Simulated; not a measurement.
# BaBi3 (Pm-3m): electron–phonon coupling and resistivity

Wanted: the electron–phonon coupling λ, α²F(ω) and the phonon-limited resistivity of BaBi3 (Pm-3m), on meshes from cheap to dear.

Main program and level: unnamed code; DFT PBEsol, scalar-relativistic, plane waves, PAW; PAW set soft_1.

### 1. Starting point

Symmetry: Pm-3m, No. 221, cubic system. The conventional cell has a = 5.152 Å, b = 5.152 Å, c = 5.152 Å, α = 90.00°, β = 90.00°, γ = 90.00°. Nearest to Ba lie 12 Bi at 3.64 Å. Bi has 8 Bi at 3.64 Å and 4 Ba at 3.64 Å nearest. Farther neighbours are not listed.

### 2. Relaxing cell and atoms

The structure is brought to rest under this functional.

File input.yaml:

```yaml
crystal:
  lattice:
    - [5.15243152, 0.0, 0.0]
    - [0.0, 5.15243152, 0.0]
    - [0.0, 0.0, 5.15243152]
  atoms:
    - { symbol: Ba, position: [0.0, 0.0, 0.0] }
    - { symbol: Bi, position: [0.0, 0.5, 0.5] }
    - { symbol: Bi, position: [0.5, 0.0, 0.5] }
    - { symbol: Bi, position: [0.5, 0.5, 0.0] }
kpoints:
  mp_grid: { grid: [6, 6, 6] }
hamiltonian:
  xc: pbesol
  pseudopotentials: { kind: paw, paw: { folder: soft_1 }, xc_functional: pbe }
scf:
  occupations: { method: gaussian, width: 0.1 }
output:
  forces: true
  stress: true
  eigenvalues: true
relax:
  adjacent_minimum: "off"
  f_tol: 0.005
  max_steps: 80
  cell: { stress_tol: 0.05 }
```

On the command line:

```sh
$ dft run input.yaml --threads 16 --pin off --max-ram 92160MiB --backend cuda --events-out ev --progress --plain --runs-dir out --max-vram 78GiB
```

Numbers of over 12 decimals in the logs are rounded to 6 here.

The program printed:

```text
Engine: dft, aarch64-unknown-linux-gnu
Pseudopotentials: kind: paw
Pseudopotential: Ba, paw, valence charge 10, recommended cutoff 420 eV (normal), soft_1/Ba.paw
Pseudopotential: Bi, paw, valence charge 15, recommended cutoff 420 eV (normal), soft_1/Bi.paw
Functional definition: PBEsol
  exchange = pbesol_x
  correlation = pbesol_c
[...]
Crystal: 4 atoms, lattice volume = 136.784 Å³
Basis set: ecut = 420 eV, 2721 PW (Γ), exchange–correlation on 72×72×72 points (8 copies of the dense FFT grid, shifted against one another)
Bands: 33, of which v1, the nominal top of the filled ones, is band 28 counted from 1 (27 counted from 0)
Symmetry: 48 space group operations
Space group: Pm-3m (ITA 221), of the structure as read, at distance tolerance 5.2e-5 Å
k-points: 20 of 216
Non-local potential: Ba, projectors of the file, l = 0: 3, l = 1: 2, l = 2: 2, l = 3: 2
Non-local potential: Bi, projectors of the file, l = 0: 2, l = 1: 2, l = 2: 2, l = 3: 1
PAW form: soft (Blöchl's): semilocal exchange-correlation on the pseudo side does not see the compensation charge
PAW frozen core: Ba, regenerated for the run's functional, and the local potential with it (the file was generated under x = pbe(κ = 0.804, μ = 0.219515), c = pbe(β = 0.066725))
PAW frozen core: Bi, regenerated for the run's functional, and the local potential with it (the file was generated under x = pbe(κ = 0.804, μ = 0.219515), c = pbe(β = 0.066725))
PAW one-centre angular grid: Ba, 194 points (default); XC on 64 Gauss nodes
PAW one-centre angular grid: Bi, 590 points (default); XC on 64 Gauss nodes
Initial density: superposition of atomic densities (chi_scale 0.1, normalization cell, long waves kept (reshape's long-wave potential 0.00 eV rms))
Initial wavefunctions: pseudopotential atomic-orbital guess
[...]
Functional: x = pbesol(κ = 0.804, μ = 0.123457), c = pbesol(β = 0.046)
SCF iter   1: F=—  HF=-42600.559600 eV  |F-HF|=—  |Δ(HF+E_count)|=         —  Δρ=3.45e-2  dr2=7.21e0  ethr=3.10e-3  ⟨swp⟩=10.7  Hψ=3776  notcnv=0
preconditioner: auto → Resta (q_TF=auto, 2.344 Å⁻¹)  ε∞=2.9  [insulator: Δε(μ)=0.167 eV  Ē_g=16.951 eV  σ=0.100 eV  W_gap=0.54  n_scr=26 (ndim 8)  ℏωp=23.1 eV  f_vac=0.000  D(μ)=3.11/eV (n_scr^D=18)  ε∞_Penn≈2.9]
SCF iter   2: F=—  HF=-42598.461560 eV  |F-HF|=—  |Δ(HF+E_count)|=    2.10e0  Δρ=9.92e-3  dr2=4.94e-1  ethr=3.10e-3  ⟨swp⟩=5.1  Hψ=1777  notcnv=0
preconditioner: auto → Kerker (q_TF=auto, 2.344 Å⁻¹)  [metal: Δε(μ)=0.042 eV  Ē_g=17.742 eV  σ=0.100 eV  W_gap=0.24  n_scr=26 (ndim 8)  ℏωp=23.1 eV  f_vac=0.000  D(μ)=2.17/eV (n_scr^D=6)]
SCF iter   3: F=—  HF=-42598.293283 eV  |F-HF|=—  |Δ(HF+E_count)|=   1.68e-1  Δρ=3.07e-3  dr2=1.91e-2  ethr=8.99e-4  ⟨swp⟩=3.2  Hψ=1040  notcnv=0
[...]
SCF iter   8: F=-42598.288578 eV  HF=-42598.288578 eV  |F-HF|=7.71e-9  |Δ(HF+E_count)|=   6.90e-8  Δρ=3.49e-6  dr2=2.97e-8  ethr=1.82e-10  ⟨swp⟩=6.8  Hψ=3997  notcnv=0
SCF 1 converged in 8 iterations: F = -42598.288578 eV  dr2 = 2.97e-8
  greatest PAW one-centre occupation: 0.988 electrons in one spin orbital (limit 2), on the Bi atom at site 1 (counted from 0), in its partial waves of l = 2
relax step   1: F+E_penalty+E_count = -42598.28857768 eV  Δ(F+E_penalty+E_count) = +0.000e0 eV  max|allowed force component| = 2.275e-24 eV/Å  Δτ_max = 0.0000 Å  P = -2.295 GPa  Ω = 136.784 Å³  (8 SCF iters, dr2 threshold 1.00e-7 eV, accepted)
[...]
Crystal: 4 atoms, lattice volume = 128.266 Å³
Basis set: ecut = 420 eV, 2517 PW (Γ), exchange–correlation on 72×72×72 points (8 copies of the dense FFT grid, shifted against one another)
[...]
iter 1 solved again at ethr=5.42e-5 eV; its pass at ethr=3.10e-3 eV (dr2=2.98e-2 eV) is discarded
[...]
SCF iter   5: F=-42598.346336 eV  HF=-42598.346336 eV  |F-HF|=2.37e-8  |Δ(HF+E_count)|=   4.66e-7  Δρ=1.22e-5  dr2=2.78e-7  ethr=7.27e-10  ⟨swp⟩=7.5  Hψ=3941  notcnv=0
SCF 2 converged in 5 iterations: F = -42598.346336 eV  dr2 = 2.78e-7
  greatest PAW one-centre occupation: 0.988 electrons in one spin orbital (limit 2), on the Bi atom at site 3 (counted from 0), in its partial waves of l = 2
relax step   2: F+E_penalty+E_count = -42598.34633646 eV  Δ(F+E_penalty+E_count) = -5.776e-2 eV  max|allowed force component| = 1.351e-24 eV/Å  Δτ_max = 0.0000 Å  P = +0.305 GPa  Ω = 128.266 Å³  energy of the carried Pulay correction = +7.357e-4 eV  (5 SCF iters, dr2 threshold 4.00e-7 eV, accepted)
[...]
Crystal: 4 atoms, lattice volume = 129.211 Å³
[...]
iter 1 solved again at ethr=6.58e-7 eV; its pass at ethr=3.10e-3 eV (dr2=3.62e-4 eV) is discarded
[...]
SCF iter   5: F=-42598.347055 eV  HF=-42598.347055 eV  |F-HF|=6.62e-10  |Δ(HF+E_count)|=   1.25e-8  Δρ=2.65e-6  dr2=1.18e-8  ethr=4.24e-10  ⟨swp⟩=5.8  Hψ=3771  notcnv=0
SCF 3 converged in 5 iterations: F = -42598.347055 eV  dr2 = 1.18e-8
[...]
relax step   3: F+E_penalty+E_count = -42598.34705484 eV  Δ(F+E_penalty+E_count) = -7.184e-4 eV  max|allowed force component| = 1.301e-24 eV/Å  Δτ_max = 0.0000 Å  P = -0.031 GPa  Ω = 129.211 Å³  energy of the carried Pulay correction = +6.518e-4 eV  (5 SCF iters, dr2 threshold 2.33e-7 eV, accepted)
[...]
iter 1 solved again at ethr=1.45e-7 eV; its pass at ethr=3.10e-3 eV (dr2=7.96e-5 eV) is discarded
SCF iter   1: F=—  HF=-42598.346243 eV  |F-HF|=—  |Δ(HF+E_count)|=         —  Δρ=3.39e-5  dr2=2.58e-7  ethr=1.45e-7  ⟨swp⟩=3.1  Hψ=5147  notcnv=0
[...]
SCF iter   2: F=—  HF=-42598.346394 eV  |F-HF|=—  |Δ(HF+E_count)|=   1.51e-4  Δρ=1.78e-5  dr2=7.37e-8  ethr=4.70e-10  ⟨swp⟩=2.0  Hψ=1150  notcnv=0
SCF iter   3: F=—  HF=-42598.346394 eV  |F-HF|=—  |Δ(HF+E_count)|=   9.80e-8  Δρ=2.69e-6  dr2=5.13e-9  ethr=1.34e-10  ⟨swp⟩=3.0  Hψ=1252  notcnv=0
SCF iter   4: F=—  HF=-42598.346394 eV  |F-HF|=—  |Δ(HF+E_count)|=  1.38e-10  Δρ=4.22e-7  dr2=4.71e-10  ethr=9.33e-12  ⟨swp⟩=2.0  Hψ=827  notcnv=0
SCF iter   5: F=-42598.346394 eV  HF=-42598.346394 eV  |F-HF|=3.64e-11  |Δ(HF+E_count)|=  4.37e-11  Δρ=9.58e-8  dr2=2.84e-11  ethr=1.00e-12  ⟨swp⟩=3.3  Hψ=3301  notcnv=0
SCF 4 converged in 5 iterations: F = -42598.346394 eV  dr2 = 2.84e-11
relax step   4: F+E_penalty+E_count = -42598.34639409 eV  Δ(F+E_penalty+E_count) = +6.607e-4 eV  max|allowed force component| = 1.375e-27 eV/Å  Δτ_max = 0.0000 Å  P = -0.031 GPa  Ω = 129.211 Å³  stress off target by 3.10e-2 GPa  SCF on the basis re-selected at this cell (its energy is not comparable with the rows above)  (5 SCF iters)
basis re-selected at this cell: Δ(F+E_penalty+E_count) = +6.607e-4 eV, ΔP = +0.000 GPa vs the last step (what re-selecting the basis moved, of the pressure what is left beyond the Pulay correction that the steps carried, after the strain that the cell walked since its last selection, with what the two solves' SCF thresholds leave and, on support functions, any second-order correction that the steps lacked; it is no m [...]
SCF converged after 5 iterations
Free energy (F): -42598.346394 eV
Harris-Foulkes:  -42598.346394 eV  (|F-HF|=3.64e-11)
Internal energy: -42598.336978 eV  (E = F + TS)
E sigma→0 (E₀):  -42598.341686 eV
Entropy (-TS):   -0.009416 eV (-2.354 meV/atom)
Fermi energy:    11.235673 eV
--- Per-component energies (eV) ---
  E_band       = -277.883194
  E_kinetic    = 924.708998
  E_local      = -4050.476055  (includes V_loc(G=0)·N_el)
  E_nonlocal   = 1325.394790
  E_hartree    = 1488.126011
  E_xc         = -648.712607
  E_vxc        = -522.455379  (∫ρ·V_xc dr)
  E_paw        = -36639.636475  (= ΣΔE_a)
  E_vpaw       = -931.308026  (= ΣTr[D̂ρ^β])
  E_aug_tail   = 0.000614  (compensation charges beyond the density's cutoff)
  E_ewald      = -4998.163074
  E_core_change = 0.420820  (= ΣΔE_core)
  E_smearing   = -0.009416  (= −TS)
  E_closure    = -0.000000  (closes the sum)
  Σ components = -42598.346394   (vs F -42598.346394, Δ=0.00e0)
--- Forces (eV/Å), atoms counted from 1 ---
  atom   1  Ba    -0.00000000    -0.00000000    -0.00000000
  atom   2  Bi     0.00000000     0.00000000     0.00000000
  atom   3  Bi    -0.00000000    -0.00000000     0.00000000
  atom   4  Bi    -0.00000000     0.00000000     0.00000000
  max |Σ_I F_I| component: 2.04e-27 eV/Å
--- Stress (GPa, compression-positive) ---
       -0.030990      -0.000000       0.000000
       -0.000000      -0.030990      -0.000000
        0.000000      -0.000000      -0.030990
  P = ⅓ Tr σ = -0.0310 GPa (-0.310 kbar)
--- Band table (eV; the first three rows and the last of 20) ---
  k-point 0: bands = [... 24 lower, 8.2029, 11.5121, 11.5121, 11.5121, 13.0441, 13.0441, 13.6160, 13.7863, ... 1 higher]
  k-point 1: bands = [... 24 lower, 8.4116, 10.6107, 11.0950, 11.0950, 12.9773, 13.7239, 13.8382, 13.9715, ... 1 higher]
  k-point 2: bands = [... 24 lower, 9.0441, 9.7070, 10.6496, 10.6496, 11.7396, 13.2641, 13.2641, 13.9546, ... 1 higher]
  k-point 19: bands = [... 24 lower, 8.2960, 8.2960, 14.0771, 14.3246, 14.3246, 14.3246, 14.6694, 14.6694, ... 1 higher]
--- Relaxed structure (3 steps of the walk, 3 accepted, 1 SCFs on fresh bases) ---
  F+E_penalty+E_count = -42598.34639409 eV   max|allowed force component| = 1.375e-27 eV/Å   (the final SCF, on the basis selected at the relaxed cell)
  cell:  # Å, volume = 129.2109 Å³
    - [5.055527, 0, 0]
    - [0, 5.055527, 0]
    - [0, 0, 5.055527]
  atoms:
    - { symbol: Ba, position: [0, 0, 0] }
    - { symbol: Bi, position: [0, 0.5, 0.5] }
    - { symbol: Bi, position: [0.5, 0, 0.5] }
    - { symbol: Bi, position: [0.5, 0.5, 0] }
```

Elapsed: 2.4 s, on 1 × NVIDIA GB200 with 16 threads of Arm Neoverse V2, shared host; peak memory 1.1 GiB; 4.7 s of CPU time.

Relaxation path:

| step | energy less that of the first step (eV) | largest force component (eV/Å) | pressure (GPa) | volume (Å³) |
| --- | --- | --- | --- | --- |
| 1 | 0.0000 | 0.0000 | -2.29 | 136.78 |
| 2 | -0.0578 | 0.0000 | 0.31 | 128.27 |
| 3 | -0.0585 | 0.0000 | -0.03 | 129.21 |
| 4* | -0.0578 | 0.0000 | -0.03 | 129.21 |

Relaxation steps marked * repeat the geometry before them on a plane-wave basis chosen anew for their cell, so energy and pressure can jump there.

Forces are held to the 48 operations that the run works with; a distortion that breaks them can't arise in this run.

| conventional cell, symmetrised | before | after | change |
| --- | --- | --- | --- |
| a (Å) | 5.152 | 5.056 | -1.9 % |
| b (Å) | 5.152 | 5.056 | -1.9 % |
| c (Å) | 5.152 | 5.056 | -1.9 % |
| volume (Å³/atom) | 34.20 | 32.30 | -5.5 % |

Final coordinates:

```cif
data_structure
_symmetry_space_group_name_H-M 'P 1'
_symmetry_Int_Tables_number 1
_cell_length_a 5.0555
_cell_length_b 5.0555
_cell_length_c 5.0555
_cell_angle_alpha 90.000
_cell_angle_beta 90.000
_cell_angle_gamma 90.000
_cell_volume 129.21
loop_
_atom_site_label
_atom_site_type_symbol
_atom_site_fract_x
_atom_site_fract_y
_atom_site_fract_z
_atom_site_occupancy
Ba1 Ba 0.00000 0.00000 0.00000 1
Bi2 Bi 0.00000 0.50000 0.50000 1
Bi3 Bi 0.50000 0.00000 0.50000 1
Bi4 Bi 0.50000 0.50000 0.00000 1
```

Numbers from this step:

| Property | Result |
| --- | --- |
| pressure | -0.03099 GPa |
| volume per atom | 32.30 Å³/atom |
| metallic on mesh | yes |
| gap on the k-mesh | 0 eV |

The largest force is now zero by symmetry and the largest stress component 0.031 GPa, small enough for phonons.

(Continued in part 2 of 3.)

[Logs are printed without paths, hosts, clocks, repeated set-up lines and the standing remarks that a program may print on its own settings, such as how far it seeks lower states.]

[Hosts, paths, dates, database ids (printed as entryN), source tags and the programs' standing remarks are cut or masked in the printed files.]
